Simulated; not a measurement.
# ZnCu2SiTe4: unfolded bands, part 3 of 3

How much of the parent's band structure survives the superstructure in ZnCu2SiTe4?

DFT, r2SCAN, plane-wave PAW, default files, scalar-relativistic (the session's first sound run).

So far, gap on the k-mesh (eV): step 2 (effective bands) 0.496.

### Step 3. With spin–orbit coupling

This step: DFT, r2SCAN, plane-wave PAW, default files, with spin-orbit coupling.

Spin–orbit coupling splits and shifts levels of heavy atoms, so the bands are solved again with spinors.

input.yaml

```yaml
crystal:
  lattice:
    - [-2.98854391, 2.98854391, 5.94641642]
    - [2.98854391, -2.98854391, 5.94641642]
    - [2.98854391, 2.98854391, -5.94641642]
  atoms:
    - { symbol: Te, position: [0.12852548, 0.12852548, 0.51620027] }
    - { symbol: Te, position: [0.61232521, 0.61232521, 0.48379973] }
    - { symbol: Te, position: [0.87147452, 0.38767479, 0.0] }
    - { symbol: Te, position: [0.38767479, 0.87147452, 0.0] }
    - { symbol: Zn, position: [0.0, 0.0, 0.0] }
    - { symbol: Cu, position: [0.25, 0.75, 0.5] }
    - { symbol: Cu, position: [0.75, 0.25, 0.5] }
    - { symbol: Si, position: [0.5, 0.5, 0.0] }
kpoints:
  mp_grid: { grid: [6, 6, 6] }
scf:
  occupations: { method: fermi_dirac, width: 0.02 }
  n_extra_bands: 24
hamiltonian:
  xc: r2scan
  pseudopotentials: { kind: paw_fr }
output:
  forces: true
  stress: true
  eigenstates:
    kpoints:
      - [0.0, 0.0, 0.0]
      - [0.04173808, -0.04173808, 0.04173808]
      - [0.08347617, -0.08347617, 0.08347617]
      - [0.12521425, -0.12521425, 0.12521425]
      - [0.16695233, -0.16695233, 0.16695233]
      - [0.20869042, -0.20869042, 0.20869042]
      # [... 46 more points ...]
      - [0.41738033, -0.417381, -0.41566667]
      - [0.45911867, -0.459119, -0.45740483]
    e_range: [-12.0, 8.0]
    unfold: { supercell_matrix: [[-2, 1, 1], [0, 1, 1], [1, 0, -2]] }
magnetization:
  noncollinear: true
  spin_orbit: true
```

Started as:

```
dft run input.yaml --threads 4 --pin off --max-ram 10240MiB --backend cpu --events-out ev --progress --plain --runs-dir out
```

Numbers of over 12 decimals in the logs are rounded to 6 here.

The log of the run:

```text
[...]
non-collinear run that drives no moment, with spin-orbit: no starting moment large enough to seed its density (crystal.atoms[].spin), no starting occupations that ask for one, no magnetisation constraint and no magnetic field, so the semilocal B_xc is pinned to zero
Crystal: 8 atoms, lattice volume = 212.439 Å³
Basis set: ecut = 500 eV, 5413 PW (Γ), exchange–correlation on 216×216×216 points (64 copies of the dense FFT grid, shifted against one another)
Bands: 142, of which v1, the nominal top of the filled ones, is band 118 counted from 1 (117 counted from 0)
Symmetry: 8 space group operations + 8 with time reversal
[...]
k-points: 30 of 216 (time reversal used)
Projection manifold: j_resolved (fully-relativistic pseudo-atomic orbitals)
[...]
iter 1 solved again at ethr=1.33e-3 eV; its pass at ethr=3.10e-3 eV (dr2=1.57e0 eV) is discarded
SCF iter   1: F=—  HF=-45156.854778 eV  |F-HF|=—  |Δ(HF+E_count)|=         —  Δρ=3.22e-2  dr2=1.58e0  dr2_τ=2.90e-3  dr2_m=0.00e0 (ungated)  ethr=1.33e-3  |M|=0.00e0 ∫|m|=0.00e0 μB  |m|>n=0.0e0 m-floor=0.0e0 τ_xc=0.0e0  β_m=0.30  ⟨swp⟩=3.4  Hψ=27548  notcnv=0
[...]
spin=Noncollinear: Resta preconditioning applied to the charge; magnetization (m_x, m_y, m_z) channels mix plain (no charge-response kernel on spin).
SCF iter   2: F=—  HF=-45156.867411 eV  |F-HF|=—  |Δ(HF+E_count)|=   1.26e-2  Δρ=2.01e-2  dr2=7.28e-1  dr2_τ=1.95e-3  dr2_m=0.00e0 (ungated)  ethr=1.33e-3  |M|=0.00e0 ∫|m|=0.00e0 μB  |m|>n=0.0e0 m-floor=0.0e0 τ_xc=0.0e0  β_m=0.49  ⟨swp⟩=2.2  Hψ=6601  notcnv=0  defer=20
[...]
SCF iter  11: F=-45156.929685 eV  HF=-45156.929685 eV  |F-HF|=3.95e-8  |Δ(HF+E_count)|=   1.83e-8  Δρ=4.48e-6  dr2=3.27e-8  dr2_τ=5.15e-11  dr2_m=0.00e0 (ungated)  ethr=8.47e-11  |M|=0.00e0 ∫|m|=0.00e0 μB  |m|>n=0.0e0 m-floor=0.0e0 τ_xc=0.0e0  ⟨swp⟩=4.0  Hψ=13221  notcnv=0
SCF 1 converged in 11 iterations: F = -45156.929685 eV  dr2 = 3.27e-8
[...]
NSCF: frozen V_eff on 54 k-points
SCF converged after 11 iterations
Magnetization: |M| = 0.0000 μB,  M = (+0.0000, +0.0000, +0.0000) μB
Absolute magnetization: 0.0000 μB (∫|m|)
  site 0: m = (+0.0000, +0.0000, +0.0000) μB, |m| = 0.0000 μB  (R = 1.05 Å)
  site 1: m = (+0.0000, +0.0000, +0.0000) μB, |m| = 0.0000 μB  (R = 1.05 Å)
  site 2: m = (+0.0000, +0.0000, +0.0000) μB, |m| = 0.0000 μB  (R = 1.05 Å)
  site 3: m = (+0.0000, +0.0000, +0.0000) μB, |m| = 0.0000 μB  (R = 1.05 Å)
  site 4: m = (+0.0000, +0.0000, +0.0000) μB, |m| = 0.0000 μB  (R = 1.10 Å)
  site 5: m = (+0.0000, +0.0000, +0.0000) μB, |m| = 0.0000 μB  (R = 1.05 Å)
  site 6: m = (+0.0000, +0.0000, +0.0000) μB, |m| = 0.0000 μB  (R = 1.05 Å)
  site 7: m = (+0.0000, +0.0000, +0.0000) μB, |m| = 0.0000 μB  (R = 1.06 Å)
Free energy (F): -45156.929685 eV
[...]
Internal energy: -45156.929684 eV  (E = F + TS)
E sigma→0 (E₀):  -45156.929684 eV
Entropy (-TS):   -0.000001 eV (-0.000 meV/atom)
Fermi energy:    8.735270 eV
[...]
--- Forces (eV/Å), atoms counted from 1 ---
  atom   1  Te    -0.00634631    -0.00634631    -0.00517264
  atom   2  Te     0.00634631     0.00634631    -0.00517264
  atom   3  Te    -0.00634631     0.00634631     0.00517264
  atom   4  Te     0.00634631    -0.00634631     0.00517264
  atom   5  Zn    -0.00000000    -0.00000000     0.00000000
  atom   6  Cu    -0.00000000     0.00000000     0.00000000
  atom   7  Cu    -0.00000000     0.00000000     0.00000000
  atom   8  Si    -0.00000000     0.00000000    -0.00000000
  max |Σ_I F_I| component: 4.08e-17 eV/Å
--- Stress (GPa, compression-positive) ---
        0.118316      -0.000000       0.000000
       -0.000000       0.118316      -0.000000
        0.000000      -0.000000       0.146978
  P = ⅓ Tr σ = 0.1279 GPa (1.279 kbar)
--- Band table (eV; the first three rows and the last of 30) ---
  k-point 0: bands = [... 114 lower, 8.5229, 8.5229, 8.5730, 8.5730, 8.9819, 8.9819, 9.8047, 9.8047, ... 20 higher]
  k-point 1: bands = [... 114 lower, 7.6942, 7.8180, 8.3394, 8.3535, 9.4995, 9.5260, 10.5880, 10.5983, ... 20 higher]
  k-point 2: bands = [... 114 lower, 7.5075, 7.5117, 8.0441, 8.0483, 9.5432, 9.5874, 10.3214, 10.4408, ... 20 higher]
  k-point 29: bands = [... 114 lower, 7.3841, 7.3841, 7.4292, 7.4292, 9.4681, 9.4681, 10.0638, 10.0638, ... 20 higher]
```

Elapsed: 4.5 min, on 4 threads of Intel Xeon Platinum 8488C (Sapphire Rapids), shared host; peak memory 4.6 GiB.

This step gave:

```
free energy       : -45156.9297 eV
Fermi energy      : 8.735 eV
pressure          : 0.1279 GPa
gap on the k-mesh : 0.3371 eV
```

A(k,E), total over k along the path and E. Zero: valence-band maximum.

Ten even steps from '_' (0.0 eV⁻¹) to '@' (4.6 eV⁻¹), each cell a mean:
```
--**==....______..::..==++--==++====++----::..::--====++____
--==..::..______::--::..::==--::--------::----::::::::--..__
%%++==----..::--....______..--**@@##::......::::::....--::::
__::::----++--++==::..__....__..____::....::::....____..++--
..::::::::::==::....................::..________..______..==
--__________..________________..--::....::::....____________
%%++______________..______--==**%%%%**::__....______________
::####::__________....::--..--##::==--++##==--==::..________
____--##**==--------::::--====______::::::--------==++==----
==++****##@@%%@@@@**##%%%%##++++====++++++++==**##******%%%%
++++========--==--++++++++++====++++++==++****++====----==--
++++++==========--======++++++++++++++======++++++====--====
____..==----======----++++==..______..::________::++++++====
______..::--==----::::________________..--______::--------==
__________________::::....______________..----::::__________
____________________________________________________________
++==============================++++==========++======++====
::::::::----==------------::::::::::::::----==------------==
____________________________________________________________
____________________________________________________________
____________________________________________________________
____________________________________________________________
```
Columns: k along the path (Å⁻¹) from 0 to 4.73 (not evenly spaced); rows upwards: E (eV) from -11.5 to 4.48.

Peaks of A(k,E) at the labelled points: for each region the eleven nearest the zero at most, each over 6 % of that point's highest, and the highest may be left out; weight and spread sum the levels within three half widths or 0.3 eV, so near peaks share levels. Peaks of the spectral function, the first 40 of 66 rows:

```
point  weight on  E (eV)  A (1/eV)  weight near the peak  rms spread of levels (eV)
    Γ      total   -3.48     7.239                 2.736                      0.081
    Γ      total   -3.02     4.392                 0.903                      0.047
    Γ      total   -2.94      3.24                 0.903                      0.047
    Γ      total   -2.58     12.48                 2.006                      0.036
    Γ      total   -0.56     9.177                 1.418                          0
    Γ      total   -0.02     15.95                 3.108                      0.025
    Γ      total     0.4     6.814                 1.037                          0
    Γ      total    1.22     2.507                 0.392                          0
    Γ      total    2.42     2.973                 1.506                      0.125
    Γ      total    2.72        14                 2.667                      0.104
    Γ      total     3.1     4.741                 0.702                          0
    X      total    -2.9     5.846                  1.31                      0.083
    X      total   -2.76     3.796                 2.565                      0.174
    X      total   -2.52     8.399                 2.671                      0.183
    X      total    -2.2     8.969                 1.879                      0.074
    X      total   -1.98     2.231                  2.86                      0.191
    X      total    -1.8     6.427                 1.157                       0.06
    X      total   -1.18     0.889                 0.147                      0.022
    X      total     0.9     4.129                 0.648                          0
    X      total    1.58     9.092                 2.188                      0.068
    X      total    1.72       3.6                 2.188                      0.068
    X      total    2.56     6.205                 0.967                          0
    U      total    -2.5     6.372                 2.842                      0.159
    U      total   -2.24     4.575                 2.685                      0.188
    U      total   -2.08     4.255                 2.543                      0.177
    U      total   -2.02     4.221                 2.367                      0.163
    U      total   -1.84     5.273                 1.943                      0.133
    U      total   -1.22     0.498                 0.094                      0.068
    U      total    1.22     1.553                 0.469                       0.06
    U      total    1.34     2.007                 0.469                       0.06
    U      total    1.78     4.018                 0.766                      0.025
    U      total     2.2     3.098                 0.709                      0.082
    U      total    2.38     1.432                 0.709                      0.082
    K      total    -2.4     7.549                 1.986                      0.068
    K      total      -2     1.523                 0.919                      0.101
    K      total   -1.74     4.645                 1.017                      0.138
    K      total   -1.34     1.968                 0.605                      0.093
    K      total   -1.22     1.578                 0.605                      0.093
    K      total   -0.36     2.788                 0.447                      0.005
    K      total    1.02     4.486                 0.783                      0.017
```

Edge weights, by row:

```
state (among the solved points)  E (eV)   k1      k2      k3  weight
                    valence top       0    0       0       0   0.775
                    valence top       0    0     0.5     0.5    0.18
                    valence top       0  0.5    0.25    0.75   0.022
                    valence top       0  0.5    0.75    0.25   0.022
              conduction bottom   0.336    0  0.4996  0.9987   0.409
              conduction bottom   0.336    0  0.9996  0.4987   0.409
              conduction bottom   0.336  0.5  0.2496  0.2487   0.091
              conduction bottom   0.336  0.5  0.7496  0.7487   0.091
```

Levels are drawn here with a half width of 0.05 eV, so heights of A(k,E) don't compare between steps with other widths.

Side by side:

```
              quantity  this run  base run  difference
gap on the k-mesh (eV)   0.33705   0.49560      -0.159
```

The two runs differ clearly in the gap on the k-mesh: 0.337 eV against 0.496 eV.

At this level the gap is 0.34 eV on the k-mesh of the self-consistent run, which can miss the band edges.

### Step 4. Results

```
least gap of the main run, on its meshes and path                                                       : 0.50 eV
valence top among the solved points                                                                     : 0.00 eV, weight 0.75 at (0.00, 0.00, 0.00) of the small cell's zone
conduction bottom among the solved points                                                               : 0.50 eV, weight 0.41 at (0.00, 1.00, 0.50) of the small cell's zone
weight of the stored levels near the edges (6 eV each way at most) held by levels of under half a state : 70 %, in 26.7 levels a point
strongest listed peak within 13 eV of the zero, at 1486.7 eV                                            : 2.3 eV binding, mostly Cu 3d
strongest listed peak within 13 eV of the zero, at 21.2 eV                                              : 2.3 eV binding, mostly Cu 3d
Zn 3d centre of the filled part                                                                         : -7.59 eV (10.0 states an atom)
```

In words: In ZnCu2SiTe4, 2 % of the unfolded weight of the stored levels near the edges (6 eV each way at most) lies in levels of weight 0.8 or more, which follow one band of the small cell, and 70 % in levels under 0.5 (counting the strongest levels, 40 or so a point); close or degenerate levels can share a band's weight without a visible splitting, and the cell has a gap of 0.50 eV. At 21.2 eV the valence spectrum has its highest listed peaks within 10.8 eV at 2.3 eV (Cu 3d), 3.4 eV (Te 5p) and 7.7 eV (Zn 3d). At 1486.7 eV the valence spectrum has its highest listed peaks within 13 eV at 2.3 eV (Cu 3d), 3.3 eV (Cu 3d), 7.7 eV (Zn 3d) and 12.1 eV (Te 5s). The shell named is the one with most of the intensity, cross sections included, not always the one with most states there. In the main run, from 1486.7 eV towards hard X-rays the Te 5s share grows by 31 points, as its cross section falls more slowly with photon energy than those of the shells it gains on. With spin-orbit coupling on, the gap moves from 0.50 to 0.34 eV. The structure comes from a computed Materials Project entry, not from a measurement. Semilocal functionals put filled localised shells such as Zn 3d too near the top of the filled states. Semilocal Kohn–Sham gaps are too small. The small cell is a construct: the lattice that results if the sites told apart by the superstructure are taken as alike. No such crystal need exist. Point labels of the unfolded spectra are those of the small cell's ideal zone; band tables of other cells use their own zones, and a strained cell shifts the points a little. In an ordered cell, fractional weights come from the new period, which folds the small cell's bands onto each other and mixes them.

[Logs are printed without paths, hosts, clocks, repeated set-up lines and the standing remarks that a program may print on its own settings, such as how far it seeks lower states.]

[Hosts, paths, dates, database ids (printed as entryN), source tags and the programs' standing remarks are cut or masked in the printed files.]

[Maps of the electrostatic potential energy from the program leave out the sawtooth potential of an applied field or a dipole correction, so their vacuum need not be flat; work functions include it.]
